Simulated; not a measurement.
# The valence band of RaF2 as photoemission sees it, part 4 of 4

Wanted: projected DOS of RaF2, weighted into photoemission and X-ray emission spectra, at several levels of theory.

DFT, r2SCAN, plane-wave PAW, default files, scalar-relativistic (the session's first sound run).

So far. Step 5 (With LDA): At this level the gap is 5.71 eV on the path. Step 6 (With RPBE): At this level the gap is 6.35 eV on the path.

The database entry behind the starting cell is an old determination (1936), so it need not match the best structure at ambient conditions.

### Step 8. Other settings

This step: DFT, r2SCAN, plane-wave PAW, default files, scalar-relativistic; changed: scf.lower_state_search = "full".

Other settings are tried.

Input file input.yaml:

```yaml
crystal:
  lattice:
    - [0.0, 3.184, 3.184]
    - [3.184, 0.0, 3.184]
    - [3.184, 3.184, 0.0]
  atoms:
    - { symbol: Ra, position: [0.0, 0.0, 0.0] }
    - { symbol: F, position: [0.75, 0.75, 0.75] }
    - { symbol: F, position: [0.25, 0.25, 0.25] }
kpoints:
  mp_grid: { grid: [8, 8, 8] }
scf:
  occupations: { method: fermi_dirac, width: 0.02 }
  n_extra_bands: 10
  lower_state_search: full
hamiltonian:
  xc: r2scan
  pseudopotentials: { kind: paw }
output:
  forces: true
  stress: true
  dos:
    projected: true
    de: 0.05
    e_range: [-30, 12]
    nscf_kmesh: { grid: [12, 12, 12] }
```

Launch:

```bash
$ dft run input.yaml --threads 2 --pin off --max-ram 4096MiB --backend cpu --events-out ev --progress --plain --runs-dir out
```

Numbers of over 12 decimals in the logs are rounded to 6 here.

The log of the run:

```text
scf.n_extra_bands = 10 over 17 filled bands (N_el = 34.0): the run solves 27 bands
the run goes by scf.lower_state_search full: where its kind and settings allow, a search for a lower-energy state can add stability tests and further SCF calculations, which can take many times as long as the SCF (see the manual's entry of the key); standard usually adds fewer, off none
Engine: dft, aarch64-unknown-linux-gnu
Pseudopotentials: kind: paw
Pseudopotential: Ra, paw, valence charge 20, recommended cutoff 540 eV (normal), Ra.paw
Pseudopotential: F, paw, valence charge 7, recommended cutoff 500 eV (meta_gga), F.paw
Functional definition: r2SCAN
  parameter k0 = 0.174
  parameter k1 = 0.065
  parameter a1 = 4.9479
  exchange = r2scan_x(k0 = k0, k1 = k1, a1 = a1)
  correlation = r2scan_c
Crystal: 3 atoms, lattice volume = 64.558 Å³
Basis set: ecut = 540 eV, 1837 PW (Γ), exchange–correlation on 160×160×160 points (64 copies of the dense FFT grid, shifted against one another)
Bands: 27, of which v1, the nominal top of the filled ones, is band 17 counted from 1 (16 counted from 0)
Symmetry: 48 space group operations
Space group: Fm-3m (ITA 225), of the structure as read, at distance tolerance 4.0e-5 Å
k-points: 29 of 512
Non-local potential: Ra, projectors of the file, l = 0: 3, l = 1: 3, l = 2: 3, l = 3: 3
Non-local potential: F, projectors of the file, l = 0: 2, l = 1: 2, l = 2: 1
PAW form: soft (Blöchl's): semilocal exchange-correlation on the pseudo side does not see the compensation charge
PAW frozen core: Ra, regenerated for the run's functional (the file was generated under x = pbe(κ = 0.804, μ = 0.219515), c = pbe(β = 0.066725))
PAW frozen core: F, regenerated for the run's functional (the file was generated under x = pbe(κ = 0.804, μ = 0.219515), c = pbe(β = 0.066725))
PAW one-centre angular grid: Ra, 590 points (default); XC on its mesh's 661 points in the sphere
PAW one-centre angular grid: F, 302 points (default); XC on 160 Gauss nodes
Initial density: superposition of atomic densities (chi_scale 0.1, normalization cell, long waves kept (reshape's long-wave potential 0.00 eV rms))
Initial wavefunctions: pseudopotential atomic-orbital guess
Functional: x = r2scan, c = r2scan; τ floored in thin density (d = 2e-4 eV/Å³)
SCF iter   1: F=-16979.987166 eV  HF=-16999.626325 eV  |F-HF|=1.96e1  |Δ(HF+E_count)|=         —  Δρ=1.88e-1  dr2=2.14e1  dr2_τ=3.00e-1  ethr=3.10e-3  ⟨swp⟩=7.4  Hψ=4991  notcnv=0
preconditioner: auto → none  [insulator: Δε(μ)=3.474 eV  Ē_g=15.195 eV  σ=0.020 eV  W_gap=1.00  n_scr=14 (ndim 8)  ℏωp=21.7 eV  f_vac=0.027  D(μ)=0.00/eV (n_scr^D=0)  ε∞_Penn≈3.0]
SCF iter   2: F=-16989.673149 eV  HF=-16995.412156 eV  |F-HF|=5.74e0  |Δ(HF+E_count)|=    4.21e0  Δρ=1.29e-1  dr2=6.98e0  dr2_τ=8.51e-1  ethr=3.10e-3  ⟨swp⟩=4.3  Hψ=2268  notcnv=0  defer=144
SCF iter   3: F=-16993.292228 eV  HF=-16993.350356 eV  |F-HF|=5.81e-2  |Δ(HF+E_count)|=    2.06e0  Δρ=1.90e-2  dr2=2.51e-1  dr2_τ=5.88e-3  ethr=3.10e-3  ⟨swp⟩=4.0  Hψ=1457  notcnv=0  defer=144
SCF iter   4: F=-16993.339134 eV  HF=-16993.356960 eV  |F-HF|=1.78e-2  |Δ(HF+E_count)|=   6.60e-3  Δρ=8.72e-3  dr2=3.10e-2  dr2_τ=4.13e-3  ethr=7.38e-4  ⟨swp⟩=2.4  Hψ=1614  notcnv=0  defer=144
SCF iter   5: F=-16993.355323 eV  HF=-16993.355590 eV  |F-HF|=2.67e-4  |Δ(HF+E_count)|=   1.37e-3  Δρ=1.31e-3  dr2=8.77e-4  dr2_τ=8.58e-5  ethr=9.11e-5  ⟨swp⟩=3.0  Hψ=1323  notcnv=0  defer=144
SCF iter   6: F=-16993.355713 eV  HF=-16993.355725 eV  |F-HF|=1.22e-5  |Δ(HF+E_count)|=   1.35e-4  Δρ=2.57e-4  dr2=4.15e-5  dr2_τ=1.59e-6  ethr=2.58e-6  ⟨swp⟩=2.0  Hψ=1456  notcnv=0  defer=144
SCF iter   7: F=-16993.355723 eV  HF=-16993.355725 eV  |F-HF|=2.24e-6  |Δ(HF+E_count)|=   2.15e-7  Δρ=6.26e-5  dr2=2.83e-6  dr2_τ=1.07e-7  ethr=1.22e-7  ⟨swp⟩=2.9  Hψ=970  notcnv=0  defer=144
SCF iter   8: F=-16993.355724 eV  HF=-16993.355724 eV  |F-HF|=8.58e-8  |Δ(HF+E_count)|=   6.79e-7  Δρ=1.19e-5  dr2=1.05e-7  dr2_τ=3.29e-9  ethr=8.32e-9  ⟨swp⟩=2.0  Hψ=800  notcnv=0  defer=144
SCF iter   9: F=-16993.355724 eV  HF=-16993.355724 eV  |F-HF|=1.87e-9  |Δ(HF+E_count)|=   2.91e-8  Δρ=1.85e-6  dr2=2.19e-9  dr2_τ=9.65e-11  ethr=2.94e-10  ⟨swp⟩=13.7  Hψ=4975  notcnv=0
SCF 1 converged in 9 iterations: F = -16993.355724 eV  dr2 = 2.19e-9
[...]
Symmetry: 1 space group operations
k-points: 260 of 512 (time reversal used)
[...]
eigensolver tolerance schedule: the retry pair's looser diagonalisation over-reported the residual by 304233.04 of it (diagonalisation noise at an unbounded share of the residual, at the tolerance the schedule requests for it); recorded, not acted on — ethr = c·dr2/N_el stays at c = 1.0e-1
[...]
SCF 2 converged in 3 iterations: F = -16993.355724 eV  dr2 = 1.96e-10
```

It took 4.1 min on 2 threads of Arm Neoverse N1, shared host; peak memory 1.2 GiB.

The run was cut off at the time limit after its SCF cycle had converged; no result of it is taken.

### Step 9. Results

```json
{
  "least gap on the mesh and the path": "6.65 eV",
  "strongest listed peak within 13 eV of the zero, at 1486.7 eV": "6.6 eV binding, mostly Ra 6p",
  "strongest listed peak within 13 eV of the zero, at 21.2 eV": "6.6 eV binding, mostly Ra 6p",
  "r²SCAN (30 s on 2 threads)": "gap 6.65 eV, highest Al Kα peak within 13 eV at 6.6 eV (Ra 6p)",
  "spin–orbit (4.8 min on 2 threads)": "gap 6.43 eV, highest Al Kα peak within 13 eV at 5.5 eV (Ra 6p)",
  "LDA (18 s on 2 threads)": "gap 5.71 eV, highest Al Kα peak within 13 eV at 6.6 eV (Ra 6p)",
  "RPBE (18 s on 2 threads)": "gap 6.35 eV, highest Al Kα peak within 13 eV at 6.6 eV (Ra 6p)"
}
```

RaF2 is an insulator or semiconductor at the base level (gap 6.65 eV), and its valence spectrum changes with photon energy as the shells' cross sections do. At 21.2 eV the valence spectrum has its highest listed peaks within 10.8 eV at 0.1 eV (F 2p), 0.8 eV (F 2p) and 6.6 eV (Ra 6p). At 1486.7 eV the valence spectrum has its highest listed peak within 13 eV at 6.6 eV (Ra 6p), and the deeper F 2s line at 20.3 eV is higher still. The shell named is the one with most of the intensity, cross sections included, not always the one with most states there. With spin-orbit coupling on, the gap on the path moves from 6.65 to 6.43 eV. With LDA, the gap on the path moves from 6.65 to 5.71 eV. With RPBE, the gap on the path moves from 6.65 to 6.35 eV. At 21.2 eV the area is led by Ra 6p (55 %), at 9251.7 eV by Ra 6p (61 %). These are Kohn–Sham levels; self-energy shifts and satellites are missing. Each run has its own recipe for the spectra (widths, photon energies, in some runs the light), so peak heights and places can differ between runs for that reason too. Semilocal Kohn–Sham gaps are too small as a rule.

[Logs are printed without paths, hosts, clocks, repeated set-up lines and the standing remarks that a program may print on its own settings, such as how far it seeks lower states.]

[Hosts, paths, dates, database ids (printed as entryN), source tags and the programs' standing remarks are cut or masked in the printed files.]

[Maps of the electrostatic potential energy from the program leave out the sawtooth potential of an applied field or a dipole correction, so their vacuum need not be flat; work functions include it.]

[Peak lists hold at most the 14 tallest peaks of each spectrum; further lines can be left out.]
